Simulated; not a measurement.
# Starting-point dependence of the GW gap of Zr3N4 (R-3m)

Aim: G0W0 for Zr3N4 (R-3m) on several starting functionals, at one mesh, band count and screening cutoff.

Method: G0W0 on several functionals, plane waves, PAW.

Most raw output is cut from this account.

In doubt: masses and optical values from hybrid runs of this build are listed as unsure (steps 3, 4), which bears on the screening that GW takes from such a start.

### 1. The structure

Symmetry: R-3m, No. 166, trigonal system. The conventional cell has a = 3.435 Å, b = 3.435 Å, c = 25.352 Å, α = 90.00°, β = 90.00°, γ = 120.00°. Zr has 7 N at 2.05 to 2.60 Å nearest. Nearest to Zr lie 6 N at 2.29 Å. N has 6 Zr at 2.29 to 2.60 Å nearest. Nearest to N lie 4 Zr at 2.05 to 2.28 Å. Farther neighbours and most contacts between anions are not listed.

Coordinates:

```xyz
7
Lattice="1.7177 0.9917 8.4507 -1.7177 0.9917 8.4507 0.0000 -1.9835 8.4507" Properties=species:S:1:pos:R:3 pbc="T T T"
Zr    0.0000    0.0000    5.6270
Zr    0.0000    0.0000   19.7251
Zr    0.0000    0.0000    0.0000
N     0.0000    0.0000   15.7634
N     0.0000    0.0000   22.0041
N     0.0000    0.0000    3.3480
N     0.0000    0.0000    9.5886
```

The cell and positions are those that the Materials Project relaxed with its own functionals (PBE, PBE+U or r2SCAN), kept fixed.

### 2. G0W0 on LDA

Now the one-shot GW correction: screening in the RPA, then the self-energy of the levels asked for. This step takes PAW set soft_1 files.

This step: G0W0 on LDA, plane waves, PAW; PAW set soft_1.

The input, input.yaml:

```yaml
crystal:
  lattice:
    - [1.7177219876, 0.9917272519, 8.4506936434]
    - [-1.7177219876, 0.9917272519, 8.4506936434]
    - [0.0, -1.9834545038, 8.4506936434]
  atoms:
    - { symbol: Zr, position: [0.22195289, 0.22195289, 0.22195289] }
    - { symbol: Zr, position: [0.77804711, 0.77804711, 0.77804711] }
    - { symbol: Zr, position: [0.0, 0.0, 0.0] }
    - { symbol: "N", position: [0.62178125, 0.62178125, 0.62178125] }
    - { symbol: "N", position: [0.86793999, 0.86793999, 0.86793999] }
    - { symbol: "N", position: [0.13206001, 0.13206001, 0.13206001] }
    - { symbol: "N", position: [0.37821875, 0.37821875, 0.37821875] }
kpoints:
  mp_grid: { grid: [6, 6, 6] }
hamiltonian:
  xc: lda
  pseudopotentials: { kind: paw, paw: { folder: soft_1 }, xc_functional: pbe }
scf:
  occupations: { method: fixed }
gw:
  n_empty_bands: 317
  ecut_chi: 138
  qp_bands: [v2, c2]
  qp_kpoints: band_edges
  screening: { model: contour_deformation }
```

Started as:

```
$ dft run input.yaml --threads 4 --pin off --max-ram 138240MiB --backend cuda --events-out ev --progress --plain --runs-dir out --devices 1 --max-vram 26GiB
```

Run time: 1.7 min. Hardware: 1 × NVIDIA H100 80GB HBM3 (shared by 3 runs) with 4 threads of AMD EPYC 7R13 (Zen 3), shared host; peak memory 2 GiB; 3.4 min of CPU time.

This step gave:

* bands summed: 345
* RPA ε∞ on this mesh (eigenvalues): 9.506, 11.79, 11.79
* plane waves in the screening matrix: 329
* q-points in the mesh: 216
* G0W0 gap on the mesh: 1.635 eV
* k of the valence top: 0, 0, 0
* k of the conduction bottom: 0, -0.5, -0.5
* starting gap on the mesh: 1.038 eV
* Z at the valence top: 0.7469
* Z at the conduction bottom: 0.7733
* least direct G0W0 gap on the computed points: 1.820 eV

The gap on the mesh goes from 1.04 eV to 1.64 eV, a correction of +0.60 eV. Between the two edge states, bare exchange in place of the xc potential would open the gap by 7.33 eV, and correlation takes back 6.73 eV.

### 3. G0W0 on HSE06

The same correction from a different start measures what one shot leaves open.

This step: G0W0 on HSE06, plane waves, PAW; PAW set soft_1.

Edit input.yaml of step 2 so:

```diff
@@ -16,4 +16,4 @@
 hamiltonian:
-  xc: lda
-  pseudopotentials: { kind: paw, paw: { folder: soft_1 }, xc_functional: pbe }
+  xc: hse06
+  pseudopotentials: { kind: paw, paw: { folder: soft_1 } }
 scf:
```

It took 2.9 min on 1 × NVIDIA H100 80GB HBM3 (shared by 3 runs) with 4 threads; peak memory 3.1 GiB; 5.4 min of CPU time.

Numbers from this step:

```
bands summed                                 : 345
RPA ε∞ on this mesh (eigenvalues)            : 6.856, 8.099, 8.099
plane waves in the screening matrix          : 329
q-points in the mesh                         : 216
G0W0 gap on the mesh                         : 1.820 eV
k of the valence top                         : 0, 0, 0
k of the conduction bottom                   : 0, -0.5, -0.5
starting gap on the mesh                     : 1.924 eV
Z at the valence top                         : 0.7803
Z at the conduction bottom                   : 0.8045
least direct G0W0 gap on the computed points : 1.988 eV
```

Against the run with 6×6×6 mesh, 317 empty bands, screening to 138 eV, PAW set soft_1 files on LDA, the gap moves by +0.18 eV, while the start moved by +0.89 eV.

### 4. G0W0 on PBE0

This step: G0W0 on PBE0, plane waves, PAW; PAW set soft_1.

Edit input.yaml of step 3 so:

```diff
@@ -16,3 +16,3 @@
 hamiltonian:
-  xc: hse06
+  xc: pbe0
   pseudopotentials: { kind: paw, paw: { folder: soft_1 } }
```

The job ended after 2.3 min (1 × NVIDIA H100 80GB HBM3 (shared by 3 runs) with 4 threads; peak memory 3 GiB; 4.4 min of CPU time).

Numbers from this step:

- bands summed: 345
- RPA ε∞ on this mesh (eigenvalues): 6.208, 7.275, 7.275
- plane waves in the screening matrix: 329
- G0W0 gap on the mesh: 1.977 eV
- k of the valence top: 0, 0, 0
- k of the conduction bottom: 0, -0.5, -0.5
- starting gap on the mesh: 2.616 eV
- least direct G0W0 gap on the computed points: 2.155 eV

Against the run with 6×6×6 mesh, 317 empty bands, screening to 138 eV, PAW set soft_1 files on HSE06, the gap moves by +0.16 eV, while the start moved by +0.69 eV.

### 5. Side by side

All on the 6×6×6 mesh with 317 empty bands and screening to 138 eV. Times are wall times on 1 × NVIDIA H100 80GB HBM3 (shared by 3 runs) with 4 threads of AMD EPYC 7R13 (Zen 3), shared host, good to a factor of about two.

```csv
start,starting gap (eV),shift (eV),G0W0 gap (eV),RPA ε∞ (harmonic mean),"Z (valence, conduction)",time
LDA,1.04,+0.60,1.64,10.92,"0.75, 0.77",1.7 min
HSE06,1.92,−0.10,1.82,7.64,"0.78, 0.80",2.9 min
PBE0,2.62,−0.64,1.98,6.88,"0.79, 0.82",2.3 min
```

How the two edges are built up, in eV (the quasiparticle level is the starting level plus Σx plus Σc less Vxc):

```csv
run,edge,start,Σx,Σc,Vxc,Z,QP
LDA,valence top,13.96,-20.55,2.24,-18.38,0.75,14.03
LDA,conduction bottom,15.00,-11.06,-4.49,-16.21,0.77,15.66
HSE06,valence top,13.81,-20.74,2.32,-18.71,0.78,14.09
HSE06,conduction bottom,15.73,-10.52,-4.34,-15.03,0.80,15.91
PBE0,valence top,13.47,-20.77,2.25,-19.07,0.79,14.02
PBE0,conduction bottom,16.09,-10.49,-4.25,-14.64,0.82,16.00
```

For a hybrid start, Vxc holds its share of exact exchange.

### 6. What came out

| Item | Value |
| --- | --- |
| G0W0@LDA | 1.64 eV (start 1.04 eV) |
| G0W0@HSE06 | 1.82 eV (start 1.92 eV) |
| G0W0@PBE0 | 1.98 eV (start 2.62 eV) |
| known limits | not at the basis limit; no spin-orbit coupling |

The starting gaps span 1.58 eV and the G0W0 gaps 0.34 eV. Between LDA and PBE0, 0.34 eV of the 1.58 eV survives, 22 %. PBE0 screens less than LDA (ε∞ 6.88 against 10.92). Of the 0.34 eV by which its G0W0 gap is higher, the correlation part gives +0.23 eV, and exchange with the one-particle terms, which follow the orbitals, +0.11 eV. On HSE06 and PBE0 the correction is negative: that start lies above its own G0W0 value. The smallest correction, −0.10 eV, is on HSE06, the start nearest to reproducing itself. Bands and cutoff are finite, so the gap is not at the basis limit. The miss can reach some tenths of an eV and take either sign; the mesh is an error of its own. The program warns that the mesh is coarse for exact exchange, which bears on the hybrid start's gap. The many-body steps are scalar-relativistic: spin-orbit coupling is not in them.

[Paths, hosts, dates, memory and timing lines, banners, echoed tables and standing remarks are left out of the program output.]

[Logs are printed without paths, hosts, clocks, repeated set-up lines and the standing remarks that a program may print on its own settings, such as how far it seeks lower states.]

[Runs of the session that timed out or met a known fault of the program may be left out.]

[Cells called generated may have been cut or substituted from an entry of the Crystallography Open Database or the Materials Project.]

[Hosts, paths, dates, database ids (printed as entryN), source tags and the programs' standing remarks are cut or masked in the printed files.]
